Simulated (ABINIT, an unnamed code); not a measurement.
# SiC (Moissanite 3C): elastic constants by linear response, part 3 of 3

How stiff is SiC (Moissanite 3C), and how do its ions respond?

ABINIT 10.8.3; DFT LDA, scalar-relativistic, plane waves, PseudoDojo norm-conserving pseudopotentials.

So far. Step 6 (Modes with the sum rule): The rule moves no optical mode by more than 0.1 cm⁻¹. Step 8 (Side by side: ABINIT PseudoDojo and the unnamed code, PseudoDojo): At the zone centre the largest difference (acoustic modes at Γ apart) is 0.001 % of the highest mode.

### Step 9. Finite strains in the unnamed code

Finite strains of the cell give the same constants by another road.

Contents of input.yaml:

```yaml
crystal:
  lattice:
    - [0.0, 2.1628372774, 2.1628372774]
    - [2.1628372774, 0.0, 2.1628372774]
    - [2.1628372774, 2.1628372774, 0.0]
  atoms:
    - { symbol: Si, position: [0.0, 0.0, 0.0] }
    - { symbol: C, position: [0.25, 0.25, 0.25] }
kpoints:
  mp_grid: { grid: [12, 12, 12] }
hamiltonian:
  xc: lda
  pseudopotentials: { kind: nc, accuracy: standard }
scf:
  occupations: { method: fixed }
output:
  forces: true
  stress: true
  eigenvalues: true
basis:
  ecutwfc: 1006.821
elastic:
  mode: relaxed_ion
```

Run with:

```bash
dft run input.yaml --threads 8 --pin off --max-ram 16384MiB --backend cpu --events-out ev --progress --plain --runs-dir out
```

The program printed:

```text
[...]
Crystal: 2 atoms, lattice volume = 20.235 Å³
Basis set: ecut = 1006.821 eV, 1459 PW (Γ)
Bands: 8, of which v1, the nominal top of the filled ones, is band 4 counted from 1 (3 counted from 0)
Symmetry: 24 space group operations
[...]
k-points: 72 of 1728 (time reversal used)
[...]
SCF iter   1: F=—  HF=-282.454906 eV  |F-HF|=—  |Δ(HF+E_count)|=         —  Δρ=1.48e-1  dr2=5.28e0  ethr=3.10e-3  ⟨swp⟩=4.6  Hψ=4119  notcnv=0  defer=129
[...]
SCF iter   9: F=-280.731203 eV  HF=-280.731203 eV  |F-HF|=0.00e0  |Δ(HF+E_count)|=  7.96e-13  Δρ=2.79e-8  dr2=5.77e-14  ethr=1.00e-12  ⟨swp⟩=6.2  Hψ=3206  notcnv=0
SCF 1 converged in 9 iterations: F = -280.731203 eV  dr2 = 5.77e-14
Crystal: 2 atoms, lattice volume = 20.154 Å³
Symmetry: 8 space group operations
k-points: 163 of 1728 (time reversal used)
[...]
iter 1 solved again at ethr=3.71e-6 eV; its pass at ethr=3.10e-3 eV (dr2=2.96e-4 eV) is discarded
[...]
SCF iter   7: F=-280.730789 eV  HF=-280.730789 eV  |F-HF|=0.00e0  |Δ(HF+E_count)|=  3.41e-13  Δρ=1.14e-8  dr2=9.79e-15  ethr=1.00e-12  ⟨swp⟩=5.0  Hψ=4542  notcnv=0
SCF 2 converged in 7 iterations: F = -280.730789 eV  dr2 = 9.79e-15
Crystal: 2 atoms, lattice volume = 20.316 Å³
[...]
SCF iter   5: F=-280.730794 eV  HF=-280.730794 eV  |F-HF|=5.68e-14  |Δ(HF+E_count)|=  1.19e-12  Δρ=1.61e-8  dr2=3.61e-14  ethr=1.00e-12  ⟨swp⟩=4.9  Hψ=4387  notcnv=0
SCF 3 converged in 5 iterations: F = -280.730794 eV  dr2 = 3.61e-14
Crystal: 2 atoms, lattice volume = 20.275 Å³
SCF iter   1: F=—  HF=-280.731102 eV  |F-HF|=—  |Δ(HF+E_count)|=         —  Δρ=6.12e-7  dr2=2.61e-12  ethr=1.00e-12  ⟨swp⟩=7.7  Hψ=10579  notcnv=0  defer=212
[...]
SCF iter   3: F=-280.731102 eV  HF=-280.731102 eV  |F-HF|=0.00e0  |Δ(HF+E_count)|=  7.67e-12  Δρ=8.65e-9  dr2=1.38e-14  ethr=1.00e-12  ⟨swp⟩=2.8  Hψ=4834  notcnv=0
SCF 4 converged in 3 iterations: F = -280.731102 eV  dr2 = 1.38e-14
Crystal: 2 atoms, lattice volume = 20.194 Å³
SCF iter   1: F=—  HF=-280.731091 eV  |F-HF|=—  |Δ(HF+E_count)|=         —  Δρ=1.19e-6  dr2=1.63e-11  ethr=1.00e-12  ⟨swp⟩=8.2  Hψ=10141  notcnv=0  defer=208
[...]
SCF iter   4: F=-280.731091 eV  HF=-280.731091 eV  |F-HF|=1.14e-13  |Δ(HF+E_count)|=  1.82e-12  Δρ=3.27e-9  dr2=4.69e-16  ethr=1.00e-12  ⟨swp⟩=4.5  Hψ=4007  notcnv=0
SCF 5 converged in 4 iterations: F = -280.731091 eV  dr2 = 4.69e-16
Symmetry: 4 space group operations
k-points: 280 of 1728 (time reversal used)
[...]
SCF iter   8: F=-280.730911 eV  HF=-280.730911 eV  |F-HF|=0.00e0  |Δ(HF+E_count)|=  1.71e-13  Δρ=1.37e-8  dr2=1.42e-14  ethr=1.00e-12  ⟨swp⟩=5.0  Hψ=7522  notcnv=0
SCF 6 converged in 8 iterations: F = -280.730911 eV  dr2 = 1.42e-14
relax step   1: F+E_penalty+E_count = -280.73091095 eV  Δ(F+E_penalty+E_count) = +0.000e0 eV  max|allowed force component| = 3.465e-2 eV/Å  Δτ_max = 0.0000 Å  (8 SCF iters, accepted)
[...]
SCF iter   6: F=-280.730929 eV  HF=-280.730929 eV  |F-HF|=1.71e-13  |Δ(HF+E_count)|=  8.53e-13  Δρ=3.86e-8  dr2=9.45e-14  ethr=1.00e-12  ⟨swp⟩=3.1  Hψ=8941  notcnv=0
SCF 7 converged in 6 iterations: F = -280.730929 eV  dr2 = 9.45e-14
relax step   2: F+E_penalty+E_count = -280.73092896 eV  Δ(F+E_penalty+E_count) = -1.801e-5 eV  max|allowed force component| = 2.216e-2 eV/Å  Δτ_max = 0.0003 Å  (6 SCF iters, accepted)
SCF iter   1: F=—  HF=-280.730943 eV  |F-HF|=—  |Δ(HF+E_count)|=         —  Δρ=1.56e-4  dr2=4.24e-6  ethr=5.28e-7  ⟨swp⟩=4.8  Hψ=12837  notcnv=0  defer=559
[...]
SCF iter   7: F=-280.730941 eV  HF=-280.730941 eV  |F-HF|=1.14e-13  |Δ(HF+E_count)|=  2.27e-13  Δρ=8.91e-9  dr2=1.09e-14  ethr=1.00e-12  ⟨swp⟩=5.0  Hψ=7348  notcnv=0
SCF 8 converged in 7 iterations: F = -280.730941 eV  dr2 = 1.09e-14
relax step   3: F+E_penalty+E_count = -280.73094142 eV  Δ(F+E_penalty+E_count) = -1.246e-5 eV  max|allowed force component| = 2.953e-7 eV/Å  Δτ_max = 0.0006 Å  (7 SCF iters, accepted)
[...]
relax step   1: F+E_penalty+E_count = -280.73112596 eV  Δ(F+E_penalty+E_count) = +0.000e0 eV  max|allowed force component| = 1.732e-2 eV/Å  Δτ_max = 0.0000 Å  (8 SCF iters, accepted)
[...]
relax step   2: F+E_penalty+E_count = -280.73113357 eV  Δ(F+E_penalty+E_count) = -7.613e-6 eV  max|allowed force component| = 5.790e-7 eV/Å  Δτ_max = 0.0004 Å  (7 SCF iters, accepted)
[...]
relax step   1: F+E_penalty+E_count = -280.73112596 eV  Δ(F+E_penalty+E_count) = +0.000e0 eV  max|allowed force component| = 1.732e-2 eV/Å  Δτ_max = 0.0000 Å  (8 SCF iters, accepted)
[...]
relax step   2: F+E_penalty+E_count = -280.73113357 eV  Δ(F+E_penalty+E_count) = -7.613e-6 eV  max|allowed force component| = 2.301e-8 eV/Å  Δτ_max = 0.0004 Å  (6 SCF iters, accepted)
[...]
relax step   1: F+E_penalty+E_count = -280.73091095 eV  Δ(F+E_penalty+E_count) = +0.000e0 eV  max|allowed force component| = 3.465e-2 eV/Å  Δτ_max = 0.0000 Å  (8 SCF iters, accepted)
[...]
SCF iter   7: F=-280.730941 eV  HF=-280.730941 eV  |F-HF|=0.00e0  |Δ(HF+E_count)|=  5.68e-14  Δρ=7.42e-9  dr2=4.77e-15  ethr=1.00e-12  ⟨swp⟩=4.2  Hψ=6778  notcnv=0
SCF 17 converged in 7 iterations: F = -280.730941 eV  dr2 = 4.77e-15
relax step   2: F+E_penalty+E_count = -280.73094142 eV  Δ(F+E_penalty+E_count) = -3.047e-5 eV  max|allowed force component| = 1.144e-6 eV/Å  Δτ_max = 0.0009 Å  (7 SCF iters, accepted)
[...]
SCF iter   2: F=-280.730941 eV  HF=-280.730941 eV  |F-HF|=5.68e-14  |Δ(HF+E_count)|=  1.14e-13  Δρ=3.39e-9  dr2=6.91e-16  ethr=1.00e-12  ⟨swp⟩=4.4  Hψ=6856  notcnv=0
SCF 18 converged in 2 iterations: F = -280.730941 eV  dr2 = 6.91e-16
SCF converged after 9 iterations
Free energy (F): -280.731203 eV
[...]
Internal energy: -280.731203 eV  (E = F + TS)
E sigma→0 (E₀):  -280.731203 eV
Fermi energy:    9.534347 eV
[...]
--- Stress (GPa, compression-positive) ---
        0.004652       0.000000      -0.000000
       -0.000000       0.004652       0.000000
       -0.000000       0.000000       0.004652
  P = ⅓ Tr σ = 0.0047 GPa (0.047 kbar)
--- Band table (eV; the first three rows and the last of 72) ---
[...]
--- Elastic constants: 2 strain directions × 4 members + reference (group order 24) ---
  dense FFT box of the reference and of every strained cell: 32×32×32
  strains applied: 11, 23; error gains: componentwise 1.00 (the most a stress slope's error grows in a printed constant), spectral 1.73 (1 for all six strains in a standard setting)
  C = ∂σ_k/∂η_j (tension-positive GPa; Voigt order 11 22 33 23 13 12):
       403.252    140.640    140.640     -0.000     -0.000     -0.000
       140.640    403.252    140.640     -0.000     -0.000      0.000
       140.640    140.640    403.252     -0.000      0.000     -0.000
        -0.000     -0.000     -0.000    254.462      0.000      0.000
         0.000      0.000      0.000     -0.000    254.462     -0.000
         0.000     -0.000      0.000      0.000     -0.000    254.462
  reference stress σ⁰ (GPa):     -0.005     -0.005     -0.005     -0.000      0.000      0.000
  C* (energy form; C + prestress term) asymmetry max|C*_kj − C*_jk| = 3.706e-15 GPa — a small one proves nothing (zero by symmetry where the batch's group is 432, −43m or m−3m); a large one is finite-difference/SCF noise where every solve meets its electron count
  moduli (Voigt/Reuss/Hill, GPa): K = 228.18/228.18/228.18   G = 205.20/185.04/195.12   E = 455.52   ν = 0.167
  mechanically stable: yes (min eigenvalue of sym C = 254.46 GPa)
  strain η (Voigt 11):  stress-route row diagonal C_11 = 403.25 GPa, energy-path curvature d²(F+E_count+ΔE)/dδ²/Ω₀ = 403.26 GPa
    cells at ±δ against ±2δ: C11 403.26 and 403.28 GPa, apart by 0.01 % of the column's largest entry
         δ    σ_11 (GPa)             F (eV)   n_scf  n_hpsi   n_pw
    -4.000e-3      -1.6215        -280.7307887       7   24958   1480   relax 0 steps, max|allowed force component| 1.11e-16 eV/Å
    -2.000e-3      -0.8121        -280.7310914       4   20098   1484   relax 0 steps, max|allowed force component| 1.11e-16 eV/Å
     2.000e-3       0.8009        -280.7311025       3   19426   1484   relax 0 steps, max|allowed force component| 1.11e-16 eV/Å
     4.000e-3       1.6047        -280.7307938       5   21360   1492   relax 0 steps, max|allowed force component| 1.11e-16 eV/Å
[...]
δ    σ_23 (GPa)             F (eV)   n_scf  n_hpsi   n_pw
    -4.000e-3      -1.0178        -280.7309414       2   25646   1484   relax 3 steps, max|allowed force component| 2.95e-7 eV/Å
    -2.000e-3      -0.5089        -280.7311336       2   25638   1484   relax 2 steps, max|allowed force component| 5.79e-7 eV/Å
     2.000e-3       0.5089        -280.7311336       2   25835   1484   relax 2 steps, max|allowed force component| 2.30e-8 eV/Å
     4.000e-3       1.0178        -280.7309414       2   25662   1484   relax 2 steps, max|allowed force component| 1.14e-6 eV/Å
```

Wall time 22 s (8 threads of Arm Neoverse V2, shared host); peak memory 0.5 GiB; 2.9 min of CPU time.

Numbers from this step:

```
pressure : 0.004652 GPa
```

The Voigt bulk modulus by finite strains is 228.2 GPa.

### Step 10. Side by side

The two runs side by side. Further quantities:

| quantity | ABINIT | unnamed code |
| --- | --- | --- |
| C11 (GPa) | 401.2 | 403.2 |
| C12 (GPa) | 140.2 | 140.6 |
| C13 (GPa) | 140.2 | 140.6 |
| C22 (GPa) | 401.2 | 403.2 |
| C23 (GPa) | 140.2 | 140.6 |
| C33 (GPa) | 401.2 | 403.2 |
| C44 (GPa) | 254 | 254.5 |
| C55 (GPa) | 254 | 254.5 |
| C66 (GPa) | 254 | 254.5 |

### Step 11. Summary of results

| Item | Value |
| --- | --- |
| space group after relaxation | F-43m |
| volume per atom | 10.1 Å³ |
| highest optical zone-centre mode (no LO-TO term) | 798 cm⁻¹ |
| highest mode moved by the LO-TO term | 973.8 cm⁻¹ |
| mean high-frequency dielectric constant | 6.88 |
| largest Born charge in size (third of the trace) | 2.72 e |
| mean static dielectric constant | 10.2 |
| C11, C33, C44, C12 (relaxed ions) | 401.2, 401.2, 254.0, 140.2 GPa |
| imaginary optical modes at the zone centre (no q mesh in this session) | none |
| largest difference from the unnamed code, PseudoDojo | 0.01 cm⁻¹ |

What this shows: SiC (Moissanite 3C) has a bulk modulus of 227.2 GPa (Voigt mean, relaxed ions). Its largest piezoelectric constant is 0.043 C/m² in size. At the LDA level the optical modes of SiC (Moissanite 3C) at the zone centre (no LO-TO term) lie at 798 cm⁻¹. Along the directions run, the highest mode that the macroscopic field moves lies at 974 cm⁻¹. Lattice motion raises the mean dielectric constant from 6.880 to 10.24. Letting the ions relax under strain lowers the stiffness by up to 30 GPa. Strain response and finite strains agree within 0.5 % of the largest constant. The Lyddane-Sachs-Teller relation holds: (ωLO/ωTO)² is 1.49 and ε₀/ε∞ is 1.49. ABINIT PseudoDojo and the unnamed code, PseudoDojo agree to 0.01 cm⁻¹ (0.001 % of the highest mode compared) on all solved modes but the acoustic ones at Γ, without the LO-TO term. These are harmonic frequencies at zero temperature: anharmonic shifts and linewidths and thermal expansion are left out. The unnamed code warns that the cutoff lies 10 % under the one recommended for these files; agreement at one cutoff is not convergence.

Calculation against experiment:

| quantity | measured | LDA PseudoDojo norm-conserving, ABINIT | LDA PseudoDojo norm-conserving |
| --- | --- | --- | --- |
| lattice constant a (Å) | 4.357 | 4.326 (-0.7 %) | - |
| ε∞ (mean of the tensor) | 6.49 | 6.88 (+6.0 %) | 6.87 (+5.8 %) |
| Raman mode, TO at Gamma (degenerate … (cm⁻¹) | 796 | 798 (+0.3 %) | 798 (+0.3 %) |
| infrared mode, TO at Gamma (cm⁻¹) | 797.5 | 798 (+0.1 %) | 798 (+0.1 %) |

Measured values from arxiv:1210.3244 (2012), arxiv:astro-ph/9903031 (1999), arxiv:cond-mat/0701342 (2007) and arxiv:0803.1210 (2008).

**Verdict.** The lattice constant a is off by -0.7 %: fair agreement. The ε∞ is off by +6.0 % at LDA PseudoDojo norm-conserving, ABINIT: good agreement. The Raman mode is off by +0.3 % at LDA PseudoDojo norm-conserving, ABINIT: good agreement. The infrared mode is off by +0.1 % at LDA PseudoDojo norm-conserving, ABINIT: good agreement. The grades are ours: good and fair within 0.7 and 1.5 % for the lattice constant a, 7 and 18 % for the ε∞, 3 and 7 % for the Raman mode and 3 and 7 % for the infrared mode. Zero-point motion and thermal expansion (measured at up to 300 K) are not in the computed lattice constants, Raman mode and infrared mode.

[Host names and launcher messages were left out of these logs when they were recorded.]

[Logs are printed without paths, hosts, clocks, repeated set-up lines and the standing remarks that a program may print on its own settings, such as how far it seeks lower states.]

[Hosts, paths, dates, database ids (printed as entryN), source tags and the programs' standing remarks are cut or masked in the printed files.]
